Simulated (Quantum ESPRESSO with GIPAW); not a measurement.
# 31P and 19F NMR of PNF2, calculated, part 2 of 2

Wanted: NMR shieldings for each site of PNF2.

Quantum ESPRESSO with GIPAW; PBEsol.

So far. Step 2 (Ground state): It converged in 14 cycles to an estimated accuracy of 3e-11 Ry, on 8 irreducible k-points.

### 3. GIPAW: job nmr (continued)

Level of this step: DFT, PBEsol, plane-wave PAW (pslibrary 1.0.0 recipes), scalar-relativistic, GIPAW shieldings (Quantum ESPRESSO with GIPAW).

The f-sum rule is met to 0.020 of 44.7 (0.04 %). Converged shieldings require that this miss be small, but a small miss does not prove them. This build smooths some augmentation functions of the files as it reads them, which, it says, moves results; by how much was not measured here.

From the symmetric part of each tensor, with principal values σ11 ≤ σ22 ≤ σ33: σ_iso is their mean, the span is σ33 − σ11 and the skew 3(σ_iso − σ22)/span. (gipaw.x prints an anisotropy in another convention.)

| site | atom no. | atoms in cell | σ_iso (ppm) | span (ppm) | skew |
| --- | --- | --- | --- | --- | --- |
| P | 1 | 2 | 284.7 | 140.6 | 0.91 |
| F | 3 | 4 | 196.1 | 177.4 | 0.81 |
| N | 7 | 2 | 144.9 | 57.4 | 0.71 |

The macroscopic shape term is switched off. For a spherical sample the valence susceptibility of this run would add about 7 ppm to every site, a rough estimate, since the susceptibility converges slowly and lacks part of the PAW terms. Differences within the crystal don't depend on it, but shieldings of different compounds can't be compared to better than a few ppm without it.

In this run the largest span is that of F (site symmetry 1), with principal values 131.4, 148.0 and 308.8 ppm. On F the most shielded direction lies 3° off its short bond to P: a field along the bond can't mix the bonding orbital with those across it, so the paramagnetic term is smallest there.

How the isotropic values are made up (ppm). The core part is that of the free atom's core; bare is the current of the smooth valence states; the last two are what the PAW spheres add to the diamagnetic and the paramagnetic current:

| site | core | bare | reconstruction, dia | reconstruction, para |
| --- | --- | --- | --- | --- |
| P | 907.9 | -39.5 | -2.1 | -581.5 |
| F | 305.8 | 74.1 | 42.9 | -226.8 |
| N | 235.2 | 20.1 | 7.2 | -117.6 |

### 4. Sites, surroundings and shifts

Covalently bonded atoms count as neighbours within 1.18 times the sum of their radii. Otherwise a cation's neighbours lie within 1.2 times its shortest bond (1.3 for large cations, each anion's radius taken off where they differ), and an anion's are the cations that count it.

| site | atom no. | atoms in cell | surroundings | bonds (Å) | σ_iso (ppm) |
| --- | --- | --- | --- | --- | --- |
| P | 1 | 2 | PF2N2 | 1.56 to 1.56 | 284.7 |
| F | 3 | 4 | bound to P | 1.558 | 196.1 |
| N | 7 | 2 | bound to P2 | 1.563 | 144.9 |

Simulated spectrum: 31P MAS at 40 kHz, 14.1 T (243.2 MHz), lines broadened by 1.2 ppm; the axis counts ppm from the isotropic position of P, as −Δσ; rigid lattice, with dipolar and J couplings left out. Its lines over 1.5 % of the strongest:

| offset (ppm) | area |
| --- | --- |
| 164.4 | 0.02 |
| 0.0 | 1.00 |
| -164.4 | 0.02 |

Spinning sidebands lie 164.4 ppm apart.

Simulated spectrum: 19F MAS at 25 kHz, 16.4 T (657.3 MHz), lines broadened by 2 ppm; the axis counts ppm from the isotropic position of F, as −Δσ; rigid lattice, with dipolar and J couplings left out. Its lines over 1.5 % of the strongest:

| offset (ppm) | area |
| --- | --- |
| 114.1 | 0.03 |
| 76.1 | 0.19 |
| 38.0 | 1.00 |
| 0.0 | 0.84 |
| -38.0 | 0.37 |
| -76.1 | 0.36 |
| -114.1 | 0.09 |
| -152.1 | 0.02 |

Spinning sidebands lie 38.0 ppm apart.

### 5. Other settings and structures

Each row names what was changed: another mesh tests the sampling of the zone.

Changes of σ_iso (ppm) against the run above (PBEsol, cutoffs 55 and 340 Ry, mesh 3×3×3, 9.6 min). Times are CPU times of pw.x and gipaw.x together, on 4 MPI ranks of Arm Neoverse V1, shared host; on a shared host they are rough.

| run | CPU time | f-sum miss | P | F | N |
| --- | --- | --- | --- | --- | --- |
| mesh 4×4×4 | 24 min | 0.011 | -0.0 | +0.8 | +0.1 |

### 6. A run with a fault

One more run, with a slip of the kind that is easily made.

Input file scf.in:

```
&control
  calculation = 'scf'
  prefix = 'x'
  outdir = './tmp/'
  pseudo_dir = './'
/
&system
  ibrav = 0
  nat = 8
  ntyp = 3
  ecutwfc = 55
  ecutrho = 340
  nbnd = 24
/
&electrons
  conv_thr = 1.0d-05
  mixing_beta = 0.7
  electron_maxstep = 100
/
ATOMIC_SPECIES
  P 30.974 P.pbesol-n-kjpaw_psl.1.0.0-gipaw.UPF
  F 18.998 F.pbesol-n-kjpaw_psl.1.0.0-gipaw.UPF
  N 14.007 N.pbesol-n-kjpaw_psl.1.0.0-gipaw.UPF
CELL_PARAMETERS angstrom
  4.34500000 -2.69000000 0.00000000
  4.34500000 2.69000000 0.00000000
  0.00000000 0.00000000 4.86000000
ATOMIC_POSITIONS crystal
  P 0.86122442 0.13877558 0.49761960
  P 0.13877558 0.86122442 -0.00238040
  F 0.82083337 0.45111955 0.42324887
  F 0.17916663 0.54888045 0.92324887
  F 0.54888045 0.17916663 0.42324887
  F 0.45111955 0.82083337 0.92324887
  N 0.10130693 0.89869307 0.31688266
  N 0.89869307 0.10130693 0.81688266
K_POINTS automatic
  3 3 3 0 0 0
```

The run is started by

```console
mpirun -np 4 pw.x -nk 4 -in scf.in > scf.out
```

This SCF reached its threshold; then the response:

Input file nmr.in:

```
&inputgipaw
  job = 'nmr'
  prefix = 'x'
  tmp_dir = './tmp/'
  restart_mode = 'from_scratch'
  verbosity = 'low'
  q_gipaw = 0.01
  spline_ps = .true.
  conv_threshold = 1.0d-11
  use_nmr_macroscopic_shape = .false.
  pawproj(1) = .true.
  pawproj(2) = .true.
  pawproj(3) = .true.
/
```

The run is started by

```console
mpirun -np 4 gipaw.x -in nmr.in > nmr.out
```

The log of the run:

```text
[banner, memory and clock lines left out]
[a note of our patched build left out]

     Parallelizing q-star over 1 images

     IMPORTANT: XC functional enforced from input :
     Exchange-correlation= PBESOL
                           (   1   4  10   8   0   0   0)
     Any further DFT definition will be discarded
     Please, verify this is what you really want

     In N.pbesol-n-kjpaw_psl.1.0.0-gipaw.UPF the largest augmentation function (projectors 1 and 4, L = 1) is 9.4 times
     as large as its charge; the limit is 4.5
     Functions over the limit replaced by smooth ones with the moment of the charge, as in the saved run: 2

     Check: negative core charge=   -0.000004
[...]
alpha_pv=     49.7444 eV

     spline_ps is .false., expect some extrapolation errors

     q-space interpolation up to    66.00 Rydberg

     GIPAW job: nmr
     NMR macroscopic correction: no
[...]
Computing the magnetic susceptibility     isolve=0    ethr=  0.1000E-10
     Starting from scratch
     k-point #    1 of     8      pool #  1    cpu time:       1.2
[...]
Total NMR chemical shifts in ppm: ---------------------------------------
     (adopting the Simpson convention for anisotropy and asymmetry)-----------

     Atom  1  P   pos: (  0.850244 -0.380289  0.473247)  Total sigma:         284.51
[...]
P       1    anisotropy:    137.64    eta:    0.0676
[...]
Atom  2  P   pos: (  0.850244  0.380289 -0.002264)  Total sigma:         284.51
[...]
Atom  3  F   pos: (  1.081471 -0.194613  0.402519)  Total sigma:         196.00
[...]
F       3    anisotropy:    169.12    eta:    0.1466
[...]
Atom  4  F   pos: (  0.619018  0.194613  0.878029)  Total sigma:         196.00
[...]
Atom  5  F   pos: (  0.619018 -0.194613  0.402519)  Total sigma:         196.00
[...]
Atom  6  F   pos: (  1.081471  0.194613  0.878029)  Total sigma:         196.00
[...]
Atom  7  N   pos: (  0.850244  0.419735  0.301362)  Total sigma:         144.72
[...]
N       7    anisotropy:     53.17    eta:    0.2292
[...]
Atom  8  N   pos: (  0.850244 -0.419735  0.776873)  Total sigma:         144.72
[...]
```

Wall time 2.1 min (4 MPI ranks of Arm Neoverse V1, shared host); peak memory 0.45 GiB.

The run ends without an error, but the fault (a loose SCF threshold) moves σ_iso of P by -0.2 ppm (both without the shape term); the f-sum rule is missed by 0.034 electrons. Here the result hardly suffers, which can't be known without the sound run. Errors of the ground-state wavefunctions pass into the induced current.

### 7. Summary of results

* 31P shielding without shape term: 284.7 ppm
* 19F shielding without shape term: 196.1 ppm
* 15N shielding without shape term: 144.9 ppm

In words: 31P has one site (PF2N2), with isotropic shielding 284.7 ppm (shape term left out). A shift needs a reference, δ = σ_ref − σ, fixed on measured compounds; for 31P of this kind at this level too few were at hand, or they scattered too widely about a line, so none is given. Going to mesh 4×4×4 changes no isotropic shielding by more than 0.8 ppm, so the main run is converged in that respect. A higher cutoff was not carried through on these files. This build of gipaw.x prints that it is not audited and that its numbers are no references by themselves. It also reports spline_ps as false although the input sets it; why was not traced.

[Banner, clock, file and message-heading lines were taken out of the pw.x and gipaw.x logs.]

[Logs are printed without paths, hosts, clocks, repeated set-up lines and the standing remarks that a program may print on its own settings, such as how far it seeks lower states.]

[Hosts, paths, dates, database ids (printed as entryN), source tags and the programs' standing remarks are cut or masked in the printed files.]

[Where no reference line passes its bar on scatter, no shift is given, so a measured shift of this compound may stand uncompared.]

[This study's Quantum ESPRESSO runs used a patched development version (8.0dev).]
